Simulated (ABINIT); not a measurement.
# A GW chain in ABINIT: CsI (Pm-3m)

Aim: the G0W0 gap of CsI (Pm-3m) on PBE with spin-orbit coupling, step by step.

Program: ABINIT 10.8.3. Level of theory: PBE and many-body steps on it, plane waves. Results are calculated unless marked as measured.

## (1) Starting point

Symmetry: Pm-3m, No. 221, cubic system. Conventional cell: a = 4.567 Å, b = 4.567 Å, c = 4.567 Å, α = 90.00°, β = 90.00°, γ = 90.00°. Nearest to Cs lie 8 I at 3.95 Å. I has 8 Cs at 3.95 Å nearest. Farther neighbours and most contacts between anions are not listed.

Structure file:

```cif
data_structure
_symmetry_space_group_name_H-M 'Pm-3m'
_symmetry_Int_Tables_number 221
_cell_length_a 4.5667
_cell_length_b 4.5667
_cell_length_c 4.5667
_cell_angle_alpha 90.000
_cell_angle_beta 90.000
_cell_angle_gamma 90.000
_cell_volume 95.24
loop_
_atom_site_label
_atom_site_type_symbol
_atom_site_symmetry_multiplicity
_atom_site_Wyckoff_symbol
_atom_site_fract_x
_atom_site_fract_y
_atom_site_fract_z
_atom_site_occupancy
Cs1 Cs 1 a 0.00000 0.00000 0.00000 1
I1 I 1 b 0.50000 0.50000 0.50000 1
```

The cell and positions come from the Crystallography Open Database and are kept as given unless a step says otherwise.

## (2) Ground state

This step: ABINIT 10.8.3; DFT, PBE with spin-orbit coupling, plane waves, norm-conserving pseudopotentials.

The ground-state density comes first.

Input file run.abi:

```
acell 3*1.0 Angstrom
rprim 
  4.566700000000 0.000000000000 0.000000000000
  0.000000000000 4.566700000000 0.000000000000
  0.000000000000 0.000000000000 4.566700000000
ntypat 2
znucl 55 53
natom 2
typat 1 2
xred 
  0.000000000000 0.000000000000 0.000000000000
  0.500000000000 0.500000000000 0.500000000000
pp_dirpath "pseudos"
pseudos "Cs.upf, I.upf"
ecut 31
nspinor 2
ngkpt 4 4 4
nshiftk 1
shiftk 0 0 0
kptopt 1
chksymbreak 0
nband 26
occopt 1
tolvrs 1e-10
nstep 60
prtwf 0
optforces 0
optstress 0
indata_prefix "in"
outdata_prefix "out"
tmpdata_prefix "tmp"
```

Started as:

```
> OMP_NUM_THREADS=1 mpirun -n 8 abinit run.abi > log
```

Numbers of over 12 decimals in the logs are rounded to 6 here.

The program printed:

```text
.Version 10.8.3 of ABINIT. v10.8.2 released Aug 2026.

 Symmetries : space group Pm -3 m (#221); Bravais cP (primitive cubic)
================================================================================
 Values of the parameters that define the memory need of the present run
     intxc =       0    ionmov =       0      iscf =       7    lmnmax =      24
     lnmax =      24     mgfft =      45  mpssoang =       7    mqgrid =    3001
     natom =       2  nloc_mem =       1    nspden =       1   nspinor =       2
    nsppol =       1      nsym =      48    n1xccc =    2501    ntypat =       2
    occopt =       1   xclevel =       2
-    mband =          26        mffmem =           1         mkmem =           2
       mpw =        5400          nfft =       91125          nkpt =          10
================================================================================
  Rough estimation (10% accuracy) of disk space for files :
================================================================================

--------------------------------------------------------------------------------
------------- Echo of variables that govern the present computation ------------
--------------------------------------------------------------------------------
 -outvars: echo values of preprocessed input variables --------
            acell      1.8897261259E+00  1.8897261259E+00  1.8897261259E+00 Bohr

      chksymbreak           0
             ecut      3.10000000E+01 Hartree
-          fftalg         312

              ixc     -101130
              kpt      0.00000000E+00  0.00000000E+00  0.00000000E+00
                       2.50000000E-01  0.00000000E+00  0.00000000E+00
                       5.00000000E-01  0.00000000E+00  0.00000000E+00
                       2.50000000E-01  2.50000000E-01  0.00000000E+00
                       5.00000000E-01  2.50000000E-01  0.00000000E+00
                       5.00000000E-01  5.00000000E-01  0.00000000E+00
                       2.50000000E-01  2.50000000E-01  2.50000000E-01
                       5.00000000E-01  2.50000000E-01  2.50000000E-01
                       5.00000000E-01  5.00000000E-01  2.50000000E-01
                       5.00000000E-01  5.00000000E-01  5.00000000E-01
         kptrlatt        4    0    0      0    4    0      0    0    4
          kptrlen      3.45192492E+01
P           mkmem           2
            natom           2
            nband          26
            ngfft          45      45      45
             nkpt          10
          nspinor           2
            nstep          60
             nsym          48
           ntypat           2
              occ      1.000000  1.000000  1.000000  1.000000  1.000000  1.000000
                       1.000000  1.000000  1.000000  1.000000  1.000000  1.000000
                       1.000000  1.000000  1.000000  1.000000  0.000000  0.000000
                       0.000000  0.000000  0.000000  0.000000  0.000000  0.000000
                       0.000000  0.000000
        optforces           0
        optstress           0
            prtwf           0
            rprim      4.5667000000E+00  0.0000000000E+00  0.0000000000E+00
                       0.0000000000E+00  4.5667000000E+00  0.0000000000E+00
[...]
spgroup         221

           tolvrs      1.00000000E-10

             xred      0.0000000000E+00  0.0000000000E+00  0.0000000000E+00
[...]
znucl       55.00000   53.00000

================================================================================

 chkinp: Checking input parameters for consistency.

================================================================================
== DATASET  1 ==================================================================
-   mpi_nproc: 8, omp_nthreads: 1 (-1 if OMP is not activated)
-    --> not optimal distribution: autoparal keyword recommended in input file <--

--- !DatasetInfo
iteration_state: {dtset: 1, }
dimensions: {natom: 2, nkpt: 10, mband: 26, nsppol: 1, nspinor: 2, nspden: 1, mpw: 5400, }
cutoff_energies: {ecut:  31.0, pawecutdg:  -1.0, }
electrons: {nelect:   1.60000000E+01, charge:   0.00000000E+00, occopt:   1.00000000E+00, tsmear:   1.00000000E-02, }

 Real(R)+Recip(G) space primitive vectors, cartesian coordinates (Bohr,Bohr^-1):
 R(1)=  8.6298123  0.0000000  0.0000000  G(1)=  0.1158774  0.0000000  0.0000000
 R(2)=  0.0000000  8.6298123  0.0000000  G(2)=  0.0000000  0.1158774  0.0000000
 R(3)=  0.0000000  0.0000000  8.6298123  G(3)=  0.0000000  0.0000000  0.1158774
 Unit cell volume ucvol=  6.4269371E+02 bohr^3
 Angles (23,13,12)=  9.00000000E+01  9.00000000E+01  9.00000000E+01 degrees

 getcut: wavevector=  0.0000  0.0000  0.0000  ngfft=  45  45  45
         ecut(hartree)=     31.000   => boxcut(ratio)=   2.03425

--- Pseudopotential description ------------------------------------------------
- Cs Generated using ONCVPSP code by D. R. Hamann
- 55.00000   9.00000  180418                  znucl, zion, pspdat
12 -101130 3 -1 2414                          pspcod,pspxc,lmax,lloc,mmax
     nproj     2     4     4     2
     spin-orbit psp
        nprojso     4     4     4
  pspatm : epsatm=   22.81320947
         --- l  ekb(1:nproj) -->
[...]
1    6.245935    0.791463    0.024011    0.000130
             2    3.752012    0.910315    0.004014    0.000066
[...]
spin-orbit 1   -0.603740    0.408837    0.110243   -0.002269
  spin-orbit 2    0.149627   -0.067521    0.022360   -0.001784
  spin-orbit 3    0.009363    0.004775   -0.000201   -0.000044
 pspatm: atomic psp has been read  and splines computed

- I Generated using ONCVPSP code by D. R. Hamann
- 53.00000   7.00000  180423                  znucl, zion, pspdat
12 -101130 2 -1 1210                          pspcod,pspxc,lmax,lloc,mmax
     nproj     2     4     4     0
     spin-orbit psp
        nprojso     4     4     0
  pspatm : epsatm=   19.15675463
         --- l  ekb(1:nproj) -->
             0    0.912828    5.952026
             1    3.997763    0.747877    0.008227    0.000022
             2    4.180861    0.714097    0.003511    0.000039
  spin-orbit 1   -0.419626    0.211238    0.050102   -0.000483
  spin-orbit 2    0.305294   -0.042129    0.013865   -0.001013
 pspatm: atomic psp has been read  and splines computed

   6.71519426E+02                                ecore*ucvol(ha*bohr**3)
--------------------------------------------------------------------------------

_setup2: Arith. and geom. avg. npw (full set) are    5296.047    5296.008

================================================================================

--- !BeginCycle
iteration_state: {dtset: 1, }
solver: {iscf: 7, nstep: 60, nline: 4, wfoptalg: 0, }
tolerances: {tolvrs: 1.00E-10, }

     iter   Etot(hartree)      deltaE(h)  residm     vres2
 ETOT  1  -36.433633896292    -3.643E+01 1.685E-02 7.846E+01
 ETOT  2  -36.450190780827    -1.656E-02 7.721E-03 2.770E+00
 ETOT  3  -36.450335250166    -1.445E-04 1.122E-03 2.978E-01
 ETOT  4  -36.450350953241    -1.570E-05 1.322E-03 9.016E-03
 ETOT  5  -36.450351595671    -6.424E-07 7.130E-04 2.394E-04
 ETOT  6  -36.450351633905    -3.823E-08 6.063E-04 5.354E-06
 ETOT  7  -36.450351637311    -3.406E-09 2.059E-04 3.159E-07
 ETOT  8  -36.450351637721    -4.102E-10 1.499E-04 3.388E-08
 ETOT  9  -36.450351637765    -4.420E-11 8.036E-05 1.827E-09
 ETOT 10  -36.450351637772    -6.779E-12 1.207E-04 5.795E-10
 ETOT 11  -36.450351637773    -1.258E-12 4.910E-05 1.794E-11

 At SCF step   11       vres2   =  1.79E-11 < tolvrs=  1.00E-10 =>converged.

--- !ResultsGS
iteration_state: {dtset: 1, }
comment   : Summary of ground state results
lattice_vectors:
- [  8.6298123,   0.0000000,   0.0000000, ]
- [  0.0000000,   8.6298123,   0.0000000, ]
- [  0.0000000,   0.0000000,   8.6298123, ]
lattice_lengths: [   8.62981,    8.62981,    8.62981, ]
lattice_angles: [ 90.000,  90.000,  90.000, ] # degrees, (23, 13, 12)
lattice_volume:   6.4269371E+02
convergence: {deltae: -1.258E-12, res2:  1.794E-11, residm:  4.910E-05, diffor:  0.000E+00, }
etotal    :  -3.64503516E+01
entropy   :   0.00000000E+00
fermie    :   5.97776209E-02
cartesian_stress_tensor: null
pressure_GPa: null
xred      :
- [  0.0000E+00,   0.0000E+00,   0.0000E+00, Cs]
- [  5.0000E-01,   5.0000E-01,   5.0000E-01,  I]
cartesian_forces: null
force_length_stats: {min: null, max: null, mean: null, }

 Integrated electronic density in atomic spheres:
 ------------------------------------------------
 Atom  Sphere_radius  Integrated_density
    1        2.00000          4.46341860
    2        2.00000          2.89677651
================================================================================

 ----iterations are completed or convergence reached----

 Mean square residual over all n,k,spin=   94.384E-08; max=  49.099E-06
 reduced coordinates (array xred) for    2 atoms
       0.000000000000      0.000000000000      0.000000000000
       0.500000000000      0.500000000000      0.500000000000
 rms dE/dt=  0.0000E+00; max dE/dt=  0.0000E+00; dE/dt below (all hartree)
    1       0.000000000000      0.000000000000      0.000000000000
    2       0.000000000000      0.000000000000      0.000000000000

 cartesian coordinates (angstrom) at end:
    1      0.000000     0.000000     0.000000
    2      2.283350     2.283350     2.283350
 length scales=  1.889726125908  1.889726125908  1.889726125908 bohr
              =  1.000000000000  1.000000000000  1.000000000000 angstroms
 prteigrs : about to open file out_EIG
 Fermi (or HOMO) energy (hartree) =   0.05978   Average Vxc (hartree)=  -0.28728
 Eigenvalues (hartree) for nkpt=  10  k points:
 kpt#   1, nband= 26, wtk=  0.01563, kpt=  0.0000  0.0000  0.0000 (reduced coord)
  -0.69703   -0.69703   -0.34006   -0.34006   -0.25095   -0.25095   -0.19076   -0.19076
  -0.19076   -0.19076    0.02092    0.02092    0.05978    0.05978    0.05978    0.05978
   0.19348    0.19348    0.20466    0.20466    0.20466    0.20466    0.33585    0.33585
   0.33593    0.33622
 prteigrs : prtvol=0 or 1, do not print more k-points.

--- !EnergyTerms
iteration_state     : {dtset: 1, }
comment             : Components of total free energy in Hartree
kinetic             :  8.35943605375244E+00
hartree             :  4.04851254497384E+00
xc                  : -1.09203331572100E+01
Ewald energy        : -2.72249608835930E+01
psp_core            :  1.04485140497060E+00
local_psp           : -1.69507626282303E+01
non_local_psp       :  5.19290502756299E+00
total_energy        : -3.64503516377734E+01
total_energy_eV     : -9.91864597217278E+02
band_energy         : -3.20411375352929E+00

== END DATASET(S) ==============================================================
================================================================================

 -outvars: echo values of variables after computation  --------
           etotal     -3.6450351638E+01
            nband          26
             nkpt          10
          spgroup         221
 [... the other variables as echoed above ...]

 Calculation completed.
```

It took 20 s on 8 MPI ranks of AMD EPYC 9B45 (Zen 5), shared host; peak memory 0.74 GiB; 2.6 min of CPU time.

Numbers from this step:

```
total energy               : -991.8646 eV
gap                        : 3.638 eV
k of the valence top       : 0, 0, 0
k of the conduction bottom : 0, 0, 0
least direct gap           : 3.638 eV
```

The gap is direct, at Γ.

(Part 1 of 3 ends here.)

[Paths, hosts, dates, memory and timing lines, banners, echoed tables and standing remarks are left out of the program output.]

[Logs are printed without paths, hosts, clocks, repeated set-up lines and the standing remarks that a program may print on its own settings, such as how far it seeks lower states.]

[Runs of the session that timed out or met a known fault of the program may be left out.]

[Hosts, paths, dates, database ids (printed as entryN), source tags and the programs' standing remarks are cut or masked in the printed files.]

[G0W0 gaps are taken among the corrected bands and points alone; a level outside them can change the order at an edge.]

[Where the unnamed code stands beside ABINIT at settings called matched, ABINIT's density can come from a denser mesh and the files from another edition; pairs whose starting gaps differed by over 0.03 eV were left out, so agreement reads better than it is.]
